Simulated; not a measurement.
# Pulling apart: apex to apex contact, between Pt (111) faces with pyramids, part 4 of 6

Aim: conductance and force as the electrodes are drawn apart.

The experiment to be reproduced. Histograms of clean platinum break junctions at 4.2 K peak at 1.4 to 1.8 G0 for contacts of one atom (Smit et al., Nature (2002), arXiv:cond-mat/0208407).

DFT PBE, plane waves, PAW; relaxation of a junction, electrodes held but for their tips (the session's first sound run).

So far, conductance of the junction (G₀): step 3 (the open system, displacement -1 Å) 2.28; step 5 (displacement -0.7 Å) 1.88; step 7 (displacement -0.4 Å) 1.53.

## Step 8: Relaxing the junction, displacement -0.1 Å

This step: DFT PBE, plane waves, PAW; relaxation of a junction, electrodes held but for their tips.

The electrodes are moved to a displacement of -0.1 Å, starting from the last relaxed geometry, with the added length put in thirds behind each tip atom and into one gap between the tips; the free atoms then relax.

The cell differs from the one that the last finished run ended in (c 22.434 → 22.734 Å).

The input, input.yaml:

```yaml
crystal:
  lattice:
    - [8.4216417639, 0.0, 0.0]
    - [4.210820882, 7.2933557091, 0.0]
    - [0.0, 0.0, 22.7343263677]
  atoms:
    - { symbol: Pt, position: [0.722222222, 0.722222222, 0.0] }
    - { symbol: Pt, position: [0.722222222, 0.055555556, 0.0] }
    - { symbol: Pt, position: [0.722222222, 0.388888889, 0.0] }
    - { symbol: Pt, position: [0.055555556, 0.722222222, 0.0] }
    - { symbol: Pt, position: [0.055555556, 0.055555556, 0.0] }
    - { symbol: Pt, position: [0.055555556, 0.388888889, 0.0] }
    - { symbol: Pt, position: [0.388888889, 0.722222222, 0.0] }
    - { symbol: Pt, position: [0.388888889, 0.055555556, 0.0] }
    - { symbol: Pt, position: [0.388888889, 0.388888889, 0.0] }
    - { symbol: Pt, position: [0.833333333, 0.833333333, 0.100820254] }
    - { symbol: Pt, position: [0.833333333, 0.166666667, 0.100820254] }
    - { symbol: Pt, position: [0.833333333, 0.5, 0.100820254] }
    - { symbol: Pt, position: [0.166666667, 0.833333333, 0.100820254] }
    - { symbol: Pt, position: [0.166666667, 0.166666667, 0.100820254] }
    - { symbol: Pt, position: [0.166666667, 0.5, 0.100820254] }
    - { symbol: Pt, position: [0.5, 0.833333333, 0.100820254] }
    - { symbol: Pt, position: [0.5, 0.166666667, 0.100820254] }
    - { symbol: Pt, position: [0.5, 0.5, 0.100820254] }
    - { symbol: Pt, position: [0.944444444, 0.944444444, 0.201640509] }
    - { symbol: Pt, position: [0.944444444, 0.277777778, 0.201640509] }
    - { symbol: Pt, position: [0.944444444, 0.611111111, 0.201640509] }
    - { symbol: Pt, position: [0.277777778, 0.944444444, 0.201640509] }
    - { symbol: Pt, position: [0.277777778, 0.277777778, 0.201640509] }
    - { symbol: Pt, position: [0.277777778, 0.611111111, 0.201640509] }
    - { symbol: Pt, position: [0.611111111, 0.944444444, 0.201640509] }
    - { symbol: Pt, position: [0.611111111, 0.277777778, 0.201640509] }
    - { symbol: Pt, position: [0.611111111, 0.611111111, 0.201640509] }
    - { symbol: Pt, position: [0.391733389, 0.391733389, 0.296746259] }
    - { symbol: Pt, position: [0.716533221, 0.391733389, 0.296746259] }
    - { symbol: Pt, position: [0.391733389, 0.716533221, 0.296746259] }
    - { symbol: Pt, position: [0.5, 0.5, 0.393139089] }
    - { symbol: Pt, position: [0.5, 0.5, 0.506040657] }
    - { symbol: Pt, position: [0.608266611, 0.608266611, 0.602433486] }
    - { symbol: Pt, position: [0.283466779, 0.608266611, 0.602433486] }
    - { symbol: Pt, position: [0.608266611, 0.283466779, 0.602433486] }
    - { symbol: Pt, position: [0.388888889, 0.388888889, 0.697539237] }
    - { symbol: Pt, position: [0.388888889, 0.722222222, 0.697539237] }
    - { symbol: Pt, position: [0.388888889, 0.055555556, 0.697539237] }
    - { symbol: Pt, position: [0.722222222, 0.388888889, 0.697539237] }
    - { symbol: Pt, position: [0.722222222, 0.722222222, 0.697539237] }
    - { symbol: Pt, position: [0.722222222, 0.055555556, 0.697539237] }
    - { symbol: Pt, position: [0.055555556, 0.388888889, 0.697539237] }
    - { symbol: Pt, position: [0.055555556, 0.722222222, 0.697539237] }
    - { symbol: Pt, position: [0.055555556, 0.055555556, 0.697539237] }
    - { symbol: Pt, position: [0.5, 0.5, 0.798359491] }
    - { symbol: Pt, position: [0.5, 0.833333333, 0.798359491] }
    - { symbol: Pt, position: [0.5, 0.166666667, 0.798359491] }
    - { symbol: Pt, position: [0.833333333, 0.5, 0.798359491] }
    - { symbol: Pt, position: [0.833333333, 0.833333333, 0.798359491] }
    - { symbol: Pt, position: [0.833333333, 0.166666667, 0.798359491] }
    - { symbol: Pt, position: [0.166666667, 0.5, 0.798359491] }
    - { symbol: Pt, position: [0.166666667, 0.833333333, 0.798359491] }
    - { symbol: Pt, position: [0.166666667, 0.166666667, 0.798359491] }
    - { symbol: Pt, position: [0.611111111, 0.611111111, 0.899179745] }
    - { symbol: Pt, position: [0.611111111, 0.944444444, 0.899179745] }
    - { symbol: Pt, position: [0.611111111, 0.277777778, 0.899179745] }
    - { symbol: Pt, position: [0.944444444, 0.611111111, 0.899179745] }
    - { symbol: Pt, position: [0.944444444, 0.944444444, 0.899179745] }
    - { symbol: Pt, position: [0.944444444, 0.277777778, 0.899179745] }
    - { symbol: Pt, position: [0.277777778, 0.611111111, 0.899179745] }
    - { symbol: Pt, position: [0.277777778, 0.944444444, 0.899179745] }
    - { symbol: Pt, position: [0.277777778, 0.277777778, 0.899179745] }
kpoints:
  mp_grid: { grid: [2, 2, 1] }
scf:
  occupations: { method: fermi_dirac, width: 0.1 }
hamiltonian:
  xc: pbe
relax:
  constraints:
    - { sites: [0, 1, 2, 3, 4, 5, 6, 7, 8, 9, 10, 11, 12, 13, 14, 15, 16, 17, 18, 19, 20, 21, 22, 23, 24, 25, 26, 35, 36, 37, 38, 39, 40, 41, 42, 43, 44, 45, 46, 47, 48, 49, 50, 51, 52, 53, 54, 55, 56, 57, 58, 59, 60, 61] }
  f_tol: 0.06
  max_steps: 35
basis:
  ecutwfc: "350 eV"
```

On the command line:

```bash
> dft run input.yaml --threads 8 --pin off --max-ram 20480MiB --backend cpu --events-out ev --progress --plain --runs-dir out
```

Numbers of over 12 decimals in the logs are rounded to 6 here.

Output:

```text
[...]
Crystal: 62 atoms, lattice volume = 1396.388 Å³
Basis set: ecut = 350 eV, 20715 PW (Γ), exchange–correlation on 108×108×288 points (8 copies of the dense FFT grid, shifted against one another)
Bands: 670, of which v1, the nominal top of the filled ones, is band 558 counted from 1 (557 counted from 0)
Symmetry: 12 space group operations
[...]
k-points: 2 of 4
[...]
- { symbol: Pt, position: [0.055556, 0.388889, 1.612903267486195e-10] }
    - { symbol: Pt, position: [0.388888889, 0.722222, 1.612903267486195e-10] }
    - { symbol: Pt, position: [0.388889, 0.055556, 1.612903267486195e-10] }
[...]
- { symbol: Pt, position: [0.944444, 0.277778, 0.899180] }
    - { symbol: Pt, position: [0.277778, 0.611111111, 0.899180] }
    - { symbol: Pt, position: [0.277778, 0.944444, 0.899180] }
    - { symbol: Pt, position: [0.277778, 0.277778, 0.899180] }
[key lines of the parts left out:]
SCF converged after 10 iterations
Free energy (F): -776412.888094 eV
Fermi energy:    13.705954 eV
```

Wall time 68 s (8 threads of Arm Neoverse V1, shared host); peak memory 5.2 GiB.

Relaxation path:

```csv
step,energy less that of the first step (eV),largest force component (eV/Å)
1,0.0000,0.2715
2,-0.0247,0.2382
3,-0.0335,0.0122
```

The run keeps the 12 symmetry operations that it works with, so distortions that break them were not tested.

The atoms that moved most (Å):

```csv
atom,dx,dy,dz,length
Pt28,0.015,0.009,0.028,0.033
Pt29,-0.015,0.009,0.028,0.033
Pt30,0.000,-0.017,0.028,0.033
Pt33,-0.015,-0.009,-0.028,0.033
Pt35,0.000,0.017,-0.028,0.033
Pt34,0.015,-0.009,-0.028,0.033
```

The largest force component on a free atom ends at 0.012 eV/Å, under the limit of 0.06. 

## Step 9: Transmission between the leads, displacement -0.1 Å

This step: DFT PBE, plane waves, PAW; transmission of a junction between electrodes.

The transmission is computed for this geometry in the same way.

The input, input.yaml:

```yaml
crystal:
  lattice:
    - [8.4216417639, 0.0, 0.0]
    - [4.210820882, 7.2933557091, 0.0]
    - [0.0, 0.0, 22.7343263677]
  atoms:
    - { symbol: Pt, position: [0.722222222, 0.722222222, 2.0e-10] }
    - { symbol: Pt, position: [0.722222222, 0.055555556, 2.0e-10] }
    - { symbol: Pt, position: [0.722222222, 0.388888889, 2.0e-10] }
    - { symbol: Pt, position: [0.055555556, 0.722222222, 2.0e-10] }
    - { symbol: Pt, position: [0.0555555557, 0.0555555557, 2.0e-10] }
    - { symbol: Pt, position: [0.0555555557, 0.3888888887, 2.0e-10] }
    - { symbol: Pt, position: [0.388888889, 0.722222222, 2.0e-10] }
    - { symbol: Pt, position: [0.3888888887, 0.0555555557, 2.0e-10] }
    - { symbol: Pt, position: [0.388888889, 0.388888889, 2.0e-10] }
    - { symbol: Pt, position: [0.8333333333, 0.8333333333, 0.1008202542] }
    - { symbol: Pt, position: [0.833333333, 0.166666667, 0.1008202542] }
    - { symbol: Pt, position: [0.833333333, 0.5, 0.1008202542] }
    - { symbol: Pt, position: [0.166666667, 0.833333333, 0.1008202542] }
    - { symbol: Pt, position: [0.1666666667, 0.1666666667, 0.1008202542] }
    - { symbol: Pt, position: [0.166666667, 0.5, 0.1008202542] }
    - { symbol: Pt, position: [0.5, 0.833333333, 0.1008202542] }
    - { symbol: Pt, position: [0.5, 0.166666667, 0.1008202542] }
    - { symbol: Pt, position: [0.5, 0.5, 0.1008202542] }
    - { symbol: Pt, position: [0.9444444443, 0.9444444443, 0.2016405087] }
    - { symbol: Pt, position: [0.944444444, 0.277777778, 0.2016405087] }
    - { symbol: Pt, position: [0.9444444443, 0.6111111113, 0.2016405087] }
    - { symbol: Pt, position: [0.277777778, 0.944444444, 0.2016405087] }
    - { symbol: Pt, position: [0.277777778, 0.277777778, 0.2016405087] }
    - { symbol: Pt, position: [0.277777778, 0.611111111, 0.2016405087] }
    - { symbol: Pt, position: [0.6111111113, 0.9444444443, 0.2016405087] }
    - { symbol: Pt, position: [0.611111111, 0.277777778, 0.2016405087] }
    - { symbol: Pt, position: [0.611111111, 0.611111111, 0.2016405087] }
    - { symbol: Pt, position: [0.3929194434, 0.3929194434, 0.2979636824] }
    - { symbol: Pt, position: [0.7141611132, 0.3929194434, 0.2979636824] }
    - { symbol: Pt, position: [0.3929194434, 0.7141611132, 0.2979636824] }
    - { symbol: Pt, position: [0.5, 0.5, 0.3932203157] }
    - { symbol: Pt, position: [0.5, 0.5, 0.5059594296] }
    - { symbol: Pt, position: [0.6070805566, 0.6070805566, 0.6012160629] }
    - { symbol: Pt, position: [0.2858388868, 0.6070805566, 0.6012160629] }
    - { symbol: Pt, position: [0.6070805566, 0.2858388868, 0.6012160629] }
    - { symbol: Pt, position: [0.388888889, 0.388888889, 0.6975392367] }
    - { symbol: Pt, position: [0.388888889, 0.722222222, 0.6975392367] }
    - { symbol: Pt, position: [0.3888888887, 0.0555555557, 0.6975392367] }
    - { symbol: Pt, position: [0.722222222, 0.388888889, 0.6975392367] }
    - { symbol: Pt, position: [0.722222222, 0.722222222, 0.6975392367] }
    - { symbol: Pt, position: [0.722222222, 0.055555556, 0.6975392367] }
    - { symbol: Pt, position: [0.0555555557, 0.3888888887, 0.6975392367] }
    - { symbol: Pt, position: [0.055555556, 0.722222222, 0.6975392367] }
    - { symbol: Pt, position: [0.0555555557, 0.0555555557, 0.6975392367] }
    - { symbol: Pt, position: [0.5, 0.5, 0.7983594912] }
    - { symbol: Pt, position: [0.5, 0.833333333, 0.7983594912] }
    - { symbol: Pt, position: [0.5, 0.166666667, 0.7983594912] }
    - { symbol: Pt, position: [0.833333333, 0.5, 0.7983594912] }
    - { symbol: Pt, position: [0.8333333333, 0.8333333333, 0.7983594912] }
    - { symbol: Pt, position: [0.833333333, 0.166666667, 0.7983594912] }
    - { symbol: Pt, position: [0.166666667, 0.5, 0.7983594912] }
    - { symbol: Pt, position: [0.166666667, 0.833333333, 0.7983594912] }
    - { symbol: Pt, position: [0.1666666667, 0.1666666667, 0.7983594912] }
    - { symbol: Pt, position: [0.611111111, 0.611111111, 0.8991797452] }
    - { symbol: Pt, position: [0.6111111113, 0.9444444443, 0.8991797452] }
    - { symbol: Pt, position: [0.611111111, 0.277777778, 0.8991797452] }
    - { symbol: Pt, position: [0.9444444443, 0.6111111113, 0.8991797452] }
    - { symbol: Pt, position: [0.9444444443, 0.9444444443, 0.8991797452] }
    - { symbol: Pt, position: [0.944444444, 0.277777778, 0.8991797452] }
    - { symbol: Pt, position: [0.277777778, 0.611111111, 0.8991797452] }
    - { symbol: Pt, position: [0.277777778, 0.944444444, 0.8991797452] }
    - { symbol: Pt, position: [0.277777778, 0.277777778, 0.8991797452] }
kpoints:
  mp_grid: { grid: [4, 4, 1] }
scf:
  occupations: { method: fermi_dirac, width: 0.1 }
hamiltonian:
  xc: pbe
output:
  transmission:
    leads: [[53, 0]]
    e_range: [-0.28, 0.28]
    de: 0.035
    kmesh: [4, 4]
  write_potential: true
  write_density: true
  volumetric_format: npy
```

Output:

```text
[...]
Crystal: 62 atoms, lattice volume = 1396.388 Å³
Basis set: ecut = 420 eV, 27297 PW (Γ)
Bands: 670, of which v1, the nominal top of the filled ones, is band 558 counted from 1 (557 counted from 0)
Symmetry: 12 space group operations
[...]
k-points: 4 of 16
[...]
--- Transmission ---
  basis      : 547 plane waves across, 41 finite elements along
  points     : 4, standing for a mesh of 4 x 4
[...]
filled         : 26.2 meV over the level at which it is neutral
    channels       : 1.606250e1 a spin
[...]
junction   : crystal 0 to crystal 0, -0.45 to 19.99 Å
    transmission   : 1.385186e0 a spin
[...]
resistance     : 4.7827e-3 Ω µm² beyond half of each lead's own
[key lines of the parts left out:]
SCF converged after 12 iterations
Free energy (F): -776411.095961 eV
Fermi energy:    13.725657 eV
```

Wall time 27 min (8 threads); peak memory 12 GiB.

The transmission, one spin by energy, zero at the Fermi level:

```csv
energy (eV),"transmission, one spin"
-0.280,2.58
-0.245,2.37
-0.210,2.33
-0.175,2.37
-0.140,2.22
-0.105,1.98
-0.070,1.70
-0.035,1.48
0.000,1.39
0.035,1.38
0.070,1.65
0.105,1.98
0.140,2.34
0.175,2.45
0.210,2.12
0.245,1.82
0.280,1.64
```

The conductance is 1.49 G₀. The conductance is 0.97 times that of the last run that gave one. The lead's Hamiltonian steps by 65.2 meV, which the program calls too much for a lead. The largest term of the program's error estimate is 77 %, from the steps of its leads' Hamiltonians or their offsets.

## Step 10: Relaxation of the scattering region, displacement 0.3 Å

This step: DFT PBE, plane waves, PAW; relaxation of a junction, electrodes held but for their tips.

The electrodes are moved to a displacement of 0.3 Å, starting from the last relaxed geometry, with the added length put in thirds behind each tip atom and into one gap between the tips; the free atoms then relax.

The cell differs from the one that the last finished run ended in (c 22.734 → 23.134 Å).

The input, input.yaml:

```yaml
crystal:
  lattice:
    - [8.4216417639, 0.0, 0.0]
    - [4.210820882, 7.2933557091, 0.0]
    - [0.0, 0.0, 23.1343263677]
  atoms:
    - { symbol: Pt, position: [0.722222222, 0.722222222, 0.0] }
    - { symbol: Pt, position: [0.722222222, 0.055555556, 0.0] }
    - { symbol: Pt, position: [0.722222222, 0.388888889, 0.0] }
    - { symbol: Pt, position: [0.055555556, 0.722222222, 0.0] }
    - { symbol: Pt, position: [0.055555556, 0.055555556, 0.0] }
    - { symbol: Pt, position: [0.055555556, 0.388888889, 0.0] }
    - { symbol: Pt, position: [0.388888889, 0.722222222, 0.0] }
    - { symbol: Pt, position: [0.388888889, 0.055555556, 0.0] }
    - { symbol: Pt, position: [0.388888889, 0.388888889, 0.0] }
    - { symbol: Pt, position: [0.833333333, 0.833333333, 0.099077039] }
    - { symbol: Pt, position: [0.833333333, 0.166666667, 0.099077039] }
    - { symbol: Pt, position: [0.833333333, 0.5, 0.099077039] }
    - { symbol: Pt, position: [0.166666667, 0.833333333, 0.099077039] }
    - { symbol: Pt, position: [0.166666667, 0.166666667, 0.099077039] }
    - { symbol: Pt, position: [0.166666667, 0.5, 0.099077039] }
    - { symbol: Pt, position: [0.5, 0.833333333, 0.099077039] }
    - { symbol: Pt, position: [0.5, 0.166666667, 0.099077039] }
    - { symbol: Pt, position: [0.5, 0.5, 0.099077039] }
    - { symbol: Pt, position: [0.944444444, 0.944444444, 0.198154079] }
    - { symbol: Pt, position: [0.944444444, 0.277777778, 0.198154079] }
    - { symbol: Pt, position: [0.944444444, 0.611111111, 0.198154079] }
    - { symbol: Pt, position: [0.277777778, 0.944444444, 0.198154079] }
    - { symbol: Pt, position: [0.277777778, 0.277777778, 0.198154079] }
    - { symbol: Pt, position: [0.277777778, 0.611111111, 0.198154079] }
    - { symbol: Pt, position: [0.611111111, 0.944444444, 0.198154079] }
    - { symbol: Pt, position: [0.611111111, 0.277777778, 0.198154079] }
    - { symbol: Pt, position: [0.611111111, 0.611111111, 0.198154079] }
    - { symbol: Pt, position: [0.392919443, 0.392919443, 0.292811794] }
    - { symbol: Pt, position: [0.714161113, 0.392919443, 0.292811794] }
    - { symbol: Pt, position: [0.392919443, 0.714161113, 0.292811794] }
    - { symbol: Pt, position: [0.5, 0.5, 0.39218485] }
    - { symbol: Pt, position: [0.5, 0.5, 0.50873811] }
    - { symbol: Pt, position: [0.607080557, 0.607080557, 0.608111166] }
    - { symbol: Pt, position: [0.285838887, 0.607080557, 0.608111166] }
    - { symbol: Pt, position: [0.607080557, 0.285838887, 0.608111166] }
    - { symbol: Pt, position: [0.388888889, 0.388888889, 0.702768881] }
    - { symbol: Pt, position: [0.388888889, 0.722222222, 0.702768881] }
    - { symbol: Pt, position: [0.388888889, 0.055555556, 0.702768881] }
    - { symbol: Pt, position: [0.722222222, 0.388888889, 0.702768881] }
    - { symbol: Pt, position: [0.722222222, 0.722222222, 0.702768881] }
    - { symbol: Pt, position: [0.722222222, 0.055555556, 0.702768881] }
    - { symbol: Pt, position: [0.055555556, 0.388888889, 0.702768881] }
    - { symbol: Pt, position: [0.055555556, 0.722222222, 0.702768881] }
    - { symbol: Pt, position: [0.055555556, 0.055555556, 0.702768881] }
    - { symbol: Pt, position: [0.5, 0.5, 0.801845921] }
    - { symbol: Pt, position: [0.5, 0.833333333, 0.801845921] }
    - { symbol: Pt, position: [0.5, 0.166666667, 0.801845921] }
    - { symbol: Pt, position: [0.833333333, 0.5, 0.801845921] }
    - { symbol: Pt, position: [0.833333333, 0.833333333, 0.801845921] }
    - { symbol: Pt, position: [0.833333333, 0.166666667, 0.801845921] }
    - { symbol: Pt, position: [0.166666667, 0.5, 0.801845921] }
    - { symbol: Pt, position: [0.166666667, 0.833333333, 0.801845921] }
    - { symbol: Pt, position: [0.166666667, 0.166666667, 0.801845921] }
    - { symbol: Pt, position: [0.611111111, 0.611111111, 0.90092296] }
    - { symbol: Pt, position: [0.611111111, 0.944444444, 0.90092296] }
    - { symbol: Pt, position: [0.611111111, 0.277777778, 0.90092296] }
    - { symbol: Pt, position: [0.944444444, 0.611111111, 0.90092296] }
    - { symbol: Pt, position: [0.944444444, 0.944444444, 0.90092296] }
    - { symbol: Pt, position: [0.944444444, 0.277777778, 0.90092296] }
    - { symbol: Pt, position: [0.277777778, 0.611111111, 0.90092296] }
    - { symbol: Pt, position: [0.277777778, 0.944444444, 0.90092296] }
    - { symbol: Pt, position: [0.277777778, 0.277777778, 0.90092296] }
kpoints:
  mp_grid: { grid: [2, 2, 1] }
scf:
  occupations: { method: fermi_dirac, width: 0.1 }
hamiltonian:
  xc: pbe
relax:
  constraints:
    - { sites: [0, 1, 2, 3, 4, 5, 6, 7, 8, 9, 10, 11, 12, 13, 14, 15, 16, 17, 18, 19, 20, 21, 22, 23, 24, 25, 26, 35, 36, 37, 38, 39, 40, 41, 42, 43, 44, 45, 46, 47, 48, 49, 50, 51, 52, 53, 54, 55, 56, 57, 58, 59, 60, 61] }
  f_tol: 0.06
  max_steps: 35
basis:
  ecutwfc: "350 eV"
```

Output:

```text
[...]
Crystal: 62 atoms, lattice volume = 1420.957 Å³
Basis set: ecut = 350 eV, 21101 PW (Γ), exchange–correlation on 108×108×288 points (8 copies of the dense FFT grid, shifted against one another)
Bands: 670, of which v1, the nominal top of the filled ones, is band 558 counted from 1 (557 counted from 0)
Symmetry: 12 space group operations
[...]
k-points: 2 of 4
[...]
- { symbol: Pt, position: [0.055556, 0.055556, 0.0] }
    - { symbol: Pt, position: [0.055556, 0.388889, 0.0] }
    - { symbol: Pt, position: [0.388888889, 0.722222, 0.0] }
    - { symbol: Pt, position: [0.388889, 0.055556, 0.0] }
[...]
- { symbol: Pt, position: [0.944444444, 0.277777778, 0.900923] }
    - { symbol: Pt, position: [0.277777778, 0.611111, 0.900923] }
    - { symbol: Pt, position: [0.277777778, 0.944444, 0.900923] }
    - { symbol: Pt, position: [0.277778, 0.277778, 0.900923] }
[key lines of the parts left out:]
SCF converged after 9 iterations
Free energy (F): -776412.151983 eV
Fermi energy:    13.369415 eV
```

The job ended after 89 s (8 threads; peak memory 5.3 GiB).

The largest force component on a free atom ends at 0.036 eV/Å, under the limit of 0.06. 

[end of part 4 of 6]

[Logs are printed without paths, hosts, clocks, repeated set-up lines and the standing remarks that a program may print on its own settings, such as how far it seeks lower states.]

[Hosts, paths, dates, database ids (printed as entryN), source tags and the programs' standing remarks are cut or masked in the printed files.]
